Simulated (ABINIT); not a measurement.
**Completion of the band sum in GW: ZrSe2 (P-3m1)**

Can a closure trick stand in for empty bands in GW on ZrSe2 (P-3m1)?

Calculated with ABINIT 10.8.3; PBE and many-body steps on it, plane waves.

## 1. Set-up

It takes space group P-3m1 (No. 164, trigonal). Conventional cell: a = 3.766 Å, b = 3.766 Å, c = 6.150 Å, α = 90.00°, β = 90.00°, γ = 120.00°. Nearest to Zr lie 6 Se at 2.69 Å. Nearest to Se lie 3 Zr at 2.69 Å. Farther neighbours and most contacts between anions are not listed.

 The runs that relaxed it are not among those shown.

## 2. Empty states on the mesh, 3×3×2 mesh, 255 bands

This step: ABINIT 10.8.3; DFT, PBE, plane waves, norm-conserving pseudopotentials.

The sums over transitions need many empty states on a uniform mesh; this step solves for them.

run.abi reads:

```
acell 3*1.0 Angstrom
rprim 
  3.765999999623 0.000000000087 0.000000000000
  -1.882999999887 3.261451670282 0.000000000000
  0.000000000000 0.000000000000 6.150000000000
ntypat 2
znucl 40 34
natom 3
typat 1 2 2
xred 
  -0.000000000000 -0.000000000000 0.000000000000
  0.666666666667 0.333333333333 0.741954167904
  0.333333333333 0.666666666667 0.258045832096
pp_dirpath "pseudos"
pseudos "Zr.upf, Se.upf"
ecut 39
ngkpt 3 3 2
nshiftk 1
shiftk 0 0 0
kptopt 1
chksymbreak 0
irdden 1
istwfk *1
nband 255
prtvol 0
optdriver 6
gwr_task "HDIAGO"
paral_kgb 0
occopt 1
indata_prefix "in"
outdata_prefix "out"
tmpdata_prefix "tmp"
```

On the command line:

```
OMP_NUM_THREADS=1 mpirun -n 8 abinit run.abi > log
```

What it wrote:

```text
.Version 10.8.3 of ABINIT. v10.8.2 released Aug 2026.

 Symmetries : space group P-3 m 1 (#164); Bravais hP (primitive hexag.)
[... echo of the input left out ...]
== DATASET  1 ==================================================================
-   mpi_nproc: 8, omp_nthreads: 1 (-1 if OMP is not activated)

--- !DatasetInfo
iteration_state: {dtset: 1, }
dimensions: {natom: 3, nkpt: 6, mband: 255, nsppol: 1, nspinor: 1, nspden: 1, mpw: 5958, }
cutoff_energies: {ecut:  39.0, pawecutdg:  -1.0, }
[...]
Indirect band gap semiconductor
 Fundamental gap:     0.472 (eV)
   VBM:     5.361 (eV) at k: [ 0.0000E+00,  0.0000E+00,  0.0000E+00]
   CBM:     5.833 (eV) at k: [ 3.3333E-01,  0.0000E+00,  5.0000E-01]
 Direct gap:         1.017 (eV) at k: [ 0.0000E+00,  0.0000E+00,  0.0000E+00]

== END DATASET(S) ==============================================================
================================================================================

 -outvars: echo values of variables after computation  --------
           etotal      0.0000000000E+00
            nband         255
             nkpt           6
          spgroup         164
 [... the other variables as echoed above ...]

 Calculation completed.
```

Run time: 1.9 min. Hardware: 8 MPI ranks of Arm Neoverse V2, shared host; peak memory 14 GiB; 15 min of CPU time.

Numbers from this step:

```yaml
gap: 0.4718 eV
k_of_the_valence_top: 0, 0, 0
k_of_the_conduction_bottom: 0.3333, 0, 0.5
least_direct_gap: 1.017 eV
k_points_computed: 6
lowest_point_of_the_top_converged_band_above_the_valence_top: 105.7283 eV
```

On this mesh the gap is 0.472 eV.

The density comes from a self-consistent run that is not shown.

## 3. Screening, 3×3×2 mesh, 247 bands, screening to 190.5 eV

The RPA dielectric matrix is built and inverted for each q.

This step: RPA screening on PBE, plane waves, norm-conserving pseudopotentials.

run.abi, as its differences from that of step 2:

```diff
@@ -21,10 +21,11 @@
 chksymbreak 0
-irdden 1
 istwfk *1
-nband 255
-prtvol 0
-optdriver 6
-gwr_task "HDIAGO"
-paral_kgb 0
 occopt 1
+irdwfk 1
+optdriver 3
+nband 247
+ecuteps 7
+inclvkb 2
+awtr 1
+symchi 1
 indata_prefix "in"
```

What it wrote:

```text
.Version 10.8.3 of ABINIT. v10.8.2 released Aug 2026.

 Symmetries : space group P-3 m 1 (#164); Bravais hP (primitive hexag.)
[... echo of the input left out ...]
== DATASET  1 ==================================================================
-   mpi_nproc: 8, omp_nthreads: 1 (-1 if OMP is not activated)

--- !DatasetInfo
iteration_state: {dtset: 1, }
dimensions: {natom: 3, nkpt: 6, mband: 247, nsppol: 1, nspinor: 1, nspden: 1, mpw: 5958, }
cutoff_energies: {ecut:  39.0, pawecutdg:  -1.0, }
electrons: {nelect:   4.40000000E+01, charge:   0.00000000E+00, occopt:   1.00000000E+00, tsmear:   1.00000000E-02, }

 SCREENING: Calculation of the susceptibility and dielectric matrices

 Based on a program developped by R.W. Godby, V. Olevano, G. Onida, and L. Reining.
 Incorporated in ABINIT by V. Olevano, G.-M. Rignanese, and M. Torrent.
.Using double precision arithmetic ; gwpc =  8

[... cell and pseudopotentials left out ...]
--------------------------------------------------------------------------------

 ==== K-mesh for the wavefunctions ====
 Number of points in the irreducible wedge :     6
[... list of points left out ...]
 Together with 12 symmetry operations and time-reversal symmetry
 yields    18 points in the full Brillouin Zone.

 ==== Q-mesh for the screening function ====
 Number of points in the irreducible wedge :     6
[... list of points left out ...]
 Together with 12 symmetry operations and time-reversal symmetry
 yields    18 points in the full Brillouin Zone.

 setmesh: FFT mesh size selected  =    25x   25x   48
          total number of points  =        30000

 vcoul_init : cutoff-mode = AUXILIARY_FUNCTION
 q-points for optical limit:   1
     1)      0.000010    0.000020    0.000030

- screening: taking advantage of time-reversal symmetry
- Maximum band index for partially occupied states nbvw = 22
- Remaining bands to be divided among processors   nbcw = 225
- Number of bands treated by each node ~28

 Number of electrons calculated from density =   44.0000; Expected =   44.0000
 average of density, n =  0.086316
 r_s =    1.4037
 omega_plasma =   28.3400 [eV]

 calculating chi0 at frequencies [eV] :
  1    0.000000E+00    0.000000E+00
  2    0.000000E+00    2.834004E+01

--------------------------------------------------------------------------------
  q-point number  1        q = ( 0.000000, 0.000000, 0.000000) [r.l.u.]
--------------------------------------------------------------------------------
[... chi0 elements left out ...]
 For q-point:  0.000010 0.000020 0.000030
  dielectric constant =  33.1663
  dielectric constant without local fields =  38.2745

  Average fulfillment of the sum rule on Im[epsilon] for q-point    1 :     80.18  [%]
[... wings left out ...]
  q-point number  2        q = ( 0.333333, 0.000000, 0.000000) [r.l.u.]
--------------------------------------------------------------------------------
[... chi0 elements left out ...]
  Average fulfillment of the sum rule on Im[epsilon] for q-point    2 :     84.30  [%]

 [... 4 further q-points ...]
```

The job ended after 36 s (8 MPI ranks; peak memory 2.1 GiB; 4.8 min of CPU time).

Numbers from this step:

```yaml
eps_infinity_with_local_fields_on_this_mesh_along_the_program_s_q_direction: 33.17
the_same_without_local_fields: 38.27
plasma_frequency: 28.34 eV
plane_waves_in_the_screening_matrix: 451
```

Local fields lower ε∞ by 13 %. On a Γ-centred mesh this coarse the value itself is usually too large, while a short band sum pulls it down.

## 4. 247 bands

The self-energy is evaluated for the states that the input lists, and the levels follow from it, in one-shot runs by the linearised quasiparticle equation.

This step: G0W0 on PBE, plane waves, norm-conserving pseudopotentials.

run.abi, as its differences from that of step 3:

```diff
@@ -24,8 +24,17 @@
 irdwfk 1
-optdriver 3
+optdriver 4
 nband 247
+gwcalctyp 0
+ecutsigx 39
+symsigma 1
+nkptgw 2
+kptgw 
+  0.0000000000 0.0000000000 0.0000000000
+  0.3333333333 0.0000000000 0.5000000000
+bdgw 
+  20 24
+  21 24
 ecuteps 7
-inclvkb 2
-awtr 1
-symchi 1
+irdscr 1
+ppmodel 1
 indata_prefix "in"
```

What it wrote:

```text
.Version 10.8.3 of ABINIT. v10.8.2 released Aug 2026.

 Symmetries : space group P-3 m 1 (#164); Bravais hP (primitive hexag.)
[... echo of the input left out ...]
== DATASET  1 ==================================================================
-   mpi_nproc: 8, omp_nthreads: 1 (-1 if OMP is not activated)

--- !DatasetInfo
iteration_state: {dtset: 1, }
dimensions: {natom: 3, nkpt: 6, mband: 247, nsppol: 1, nspinor: 1, nspden: 1, mpw: 5958, }
cutoff_energies: {ecut:  39.0, pawecutdg:  -1.0, }
electrons: {nelect:   4.40000000E+01, charge:   0.00000000E+00, occopt:   1.00000000E+00, tsmear:   1.00000000E-02, }

 SIGMA: Calculation of the GW corrections

 Based on a program developped by R.W. Godby, V. Olevano, G. Onida, and L. Reining.
 Incorporated in ABINIT by V. Olevano, G.-M. Rignanese, and M. Torrent.
.Using double precision arithmetic ; gwpc =  8

[... cell and pseudopotentials left out ...]
--------------------------------------------------------------------------------

 ==== K-mesh for the wavefunctions ====
 Number of points in the irreducible wedge :     6
[... list of points left out ...]
 Together with 12 symmetry operations and time-reversal symmetry
 yields    18 points in the full Brillouin Zone.

 ==== Q-mesh for screening function ====
 Number of points in the irreducible wedge :     6
[... list of points left out ...]
 Together with 12 symmetry operations and time-reversal symmetry
 yields    18 points in the full Brillouin Zone.

 vcoul_init : cutoff-mode = AUXILIARY_FUNCTION
 q-points for optical limit:   1
     1)      0.000010    0.000020    0.000030
 setmesh: FFT mesh size selected  =    36x   36x   72
          total number of points  =        93312

 Number of electrons calculated from density =   44.0000; Expected =   44.0000
 average of density, n =  0.086316
 r_s =    1.4037
 omega_plasma =   28.3400 [eV]

 === KS Band Gaps ===
  >>>> For spin  1
   Minimum direct gap =   1.0175 [eV], located at k-point      :   0.0000  0.0000  0.0000
   Fundamental gap    =   0.4718 [eV], Top of valence bands at :   0.0000  0.0000  0.0000
                                       Bottom of conduction at :   0.3333  0.0000  0.5000
 SIGMA fundamental parameters:
 PLASMON POLE MODEL  1
 number of plane-waves for SigmaX                 5907
 number of plane-waves for SigmaC and W            451
 number of plane-waves for wavefunctions          5907
 number of bands                                   247
 number of independent spin polarizations            1
 number of spinorial components                      1
 number of k-points in IBZ                           6
 number of q-points in IBZ                           6
 number of symmetry operations                      12
 number of k-points in BZ                           18
 number of q-points in BZ                           18
 number of frequencies for dSigma/dE                 9
 frequency step for dSigma/dE [eV]                0.25
 number of omega for Sigma on real axis              0
 max omega for Sigma on real axis  [eV]           0.00
 zcut for avoiding poles [eV]                     0.10

 EPSILON^-1 parameters (SCR file):
 dimension of the eps^-1 matrix on file            451
 dimension of the eps^-1 matrix used               451
 number of plane-waves for wavefunctions          5907
 number of bands                                   247
 number of q-points in IBZ                           6
 number of frequencies                               2
 number of real frequencies                          1
 number of imag frequencies                          1

 matrix elements of self-energy operator (all in [eV])

 Perturbative Calculation

--- !SelfEnergy_ee
iteration_state: {dtset: 1, }
kpoint     : [   0.000,    0.000,    0.000, ]
spin       : 1
KS_gap     :    1.017
QP_gap     :    2.523
Delta_QP_KS:    1.506
data: !SigmaeeData |
     Band     E0 <VxcDFT>   SigX SigC(E0)      Z dSigC/dE  Sig(E)    E-E0       E
       20   5.323 -14.283 -17.553   1.855   0.788  -0.269 -15.398  -1.115   4.207
       21   5.323 -14.283 -17.553   1.855   0.788  -0.269 -15.398  -1.115   4.207
       22   5.361 -14.154 -17.165   1.672   0.787  -0.270 -15.209  -1.054   4.307
       23   6.379 -13.953  -8.204  -5.171   0.781  -0.281 -13.502   0.451   6.830
       24   6.379 -13.953  -8.204  -5.171   0.781  -0.281 -13.502   0.451   6.830

--- !SelfEnergy_ee
iteration_state: {dtset: 1, }
kpoint     : [   0.333,    0.000,    0.500, ]
spin       : 1
KS_gap     :    1.575
QP_gap     :    2.759
Delta_QP_KS:    1.184
data: !SigmaeeData |
     Band     E0 <VxcDFT>   SigX SigC(E0)      Z dSigC/dE  Sig(E)    E-E0       E
       21   4.146 -13.339 -16.552   1.945   0.784  -0.276 -14.333  -0.994   3.152
       22   4.258 -13.675 -16.777   1.856   0.784  -0.275 -14.652  -0.978   3.280
       23   5.833 -13.008  -8.243  -4.502   0.788  -0.269 -12.801   0.206   6.040
       24   7.752 -14.875  -8.837  -5.522   0.766  -0.305 -14.480   0.395   8.147

== END DATASET(S) ==============================================================
================================================================================

 -outvars: echo values of variables after computation  --------
           etotal      0.0000000000E+00
            nband         247
             nkpt           6
          spgroup         164
 [... the other variables as echoed above ...]

 Calculation completed.
```

Wall time 21 s (8 MPI ranks); peak memory 2.1 GiB.

This step gave:

| Quantity | Value |
| --- | --- |
| G0W0 gap on the points computed | 1.733 eV |
| starting gap on the mesh | 0.4718 eV |
| k of the valence top | 0, 0, 0 |
| k of the conduction bottom | 0.3333, 0, 0.5 |
| Z at the valence top | 0.787 |
| Z at the conduction bottom | 0.788 |
| least direct G0W0 gap on the computed points | 2.523 eV |

The gap on the mesh goes from 0.47 eV to 1.73 eV, a correction of +1.26 eV.

## 5. Screening, 3×3×2 mesh, 42 bands, screening to 190.5 eV

This step: RPA screening on PBE, plane waves, norm-conserving pseudopotentials.

run.abi, as its differences from that of step 4:

```diff
@@ -24,17 +24,8 @@
 irdwfk 1
-optdriver 4
-nband 247
-gwcalctyp 0
-ecutsigx 39
-symsigma 1
-nkptgw 2
-kptgw 
-  0.0000000000 0.0000000000 0.0000000000
-  0.3333333333 0.0000000000 0.5000000000
-bdgw 
-  20 24
-  21 24
+optdriver 3
+nband 42
 ecuteps 7
-irdscr 1
-ppmodel 1
+inclvkb 2
+awtr 1
+symchi 1
 indata_prefix "in"
```

What it wrote:

```text
.Version 10.8.3 of ABINIT. v10.8.2 released Aug 2026.

 Symmetries : space group P-3 m 1 (#164); Bravais hP (primitive hexag.)
[... echo of the input left out ...]
== DATASET  1 ==================================================================
-   mpi_nproc: 8, omp_nthreads: 1 (-1 if OMP is not activated)

--- !DatasetInfo
iteration_state: {dtset: 1, }
dimensions: {natom: 3, nkpt: 6, mband: 42, nsppol: 1, nspinor: 1, nspden: 1, mpw: 5958, }
cutoff_energies: {ecut:  39.0, pawecutdg:  -1.0, }
electrons: {nelect:   4.40000000E+01, charge:   0.00000000E+00, occopt:   1.00000000E+00, tsmear:   1.00000000E-02, }

 SCREENING: Calculation of the susceptibility and dielectric matrices

 Based on a program developped by R.W. Godby, V. Olevano, G. Onida, and L. Reining.
 Incorporated in ABINIT by V. Olevano, G.-M. Rignanese, and M. Torrent.
.Using double precision arithmetic ; gwpc =  8

[... cell and pseudopotentials left out ...]
--------------------------------------------------------------------------------

 ==== K-mesh for the wavefunctions ====
 Number of points in the irreducible wedge :     6
[... list of points left out ...]
 Together with 12 symmetry operations and time-reversal symmetry
 yields    18 points in the full Brillouin Zone.

 ==== Q-mesh for the screening function ====
 Number of points in the irreducible wedge :     6
[... list of points left out ...]
 Together with 12 symmetry operations and time-reversal symmetry
 yields    18 points in the full Brillouin Zone.

 setmesh: FFT mesh size selected  =    25x   25x   48
          total number of points  =        30000

 vcoul_init : cutoff-mode = AUXILIARY_FUNCTION
 q-points for optical limit:   1
     1)      0.000010    0.000020    0.000030

- screening: taking advantage of time-reversal symmetry
- Maximum band index for partially occupied states nbvw = 22
- Remaining bands to be divided among processors   nbcw = 20
- Number of bands treated by each node ~2

 Number of electrons calculated from density =   44.0000; Expected =   44.0000
 average of density, n =  0.086316
 r_s =    1.4037
 omega_plasma =   28.3400 [eV]

 calculating chi0 at frequencies [eV] :
  1    0.000000E+00    0.000000E+00
  2    0.000000E+00    2.834004E+01

--------------------------------------------------------------------------------
  q-point number  1        q = ( 0.000000, 0.000000, 0.000000) [r.l.u.]
--------------------------------------------------------------------------------
[... chi0 elements left out ...]
 For q-point:  0.000010 0.000020 0.000030
  dielectric constant =  32.6676
  dielectric constant without local fields =  38.2150

  Average fulfillment of the sum rule on Im[epsilon] for q-point    1 :     27.50  [%]
[... wings left out ...]
  q-point number  2        q = ( 0.333333, 0.000000, 0.000000) [r.l.u.]
--------------------------------------------------------------------------------
[... chi0 elements left out ...]
  Average fulfillment of the sum rule on Im[epsilon] for q-point    2 :     34.60  [%]

 [... 4 further q-points ...]
```

Elapsed: 6.3 s, on 8 MPI ranks; peak memory 1.4 GiB; 50 s of CPU time.

Numbers from this step:

```
ε∞ with local fields, on this mesh, along the program's q direction : 32.67
the same without local fields                                       : 38.22
plasma frequency                                                    : 28.34 eV
plane waves in the screening matrix                                 : 451
```

(Part 1 of 2 ends here.)

[Paths, hosts, dates, memory and timing lines, banners, echoed tables and standing remarks are left out of the program output.]

[Logs are printed without paths, hosts, clocks, repeated set-up lines and the standing remarks that a program may print on its own settings, such as how far it seeks lower states.]

[Runs of the session that timed out or met a known fault of the program may be left out.]

[Hosts, paths, dates, database ids (printed as entryN), source tags and the programs' standing remarks are cut or masked in the printed files.]

[G0W0 gaps are taken among the corrected bands and points alone; a level outside them can change the order at an edge.]

[Where the unnamed code stands beside ABINIT at settings called matched, ABINIT's density can come from a denser mesh and the files from another edition; pairs whose starting gaps differed by over 0.03 eV were left out, so agreement reads better than it is.]
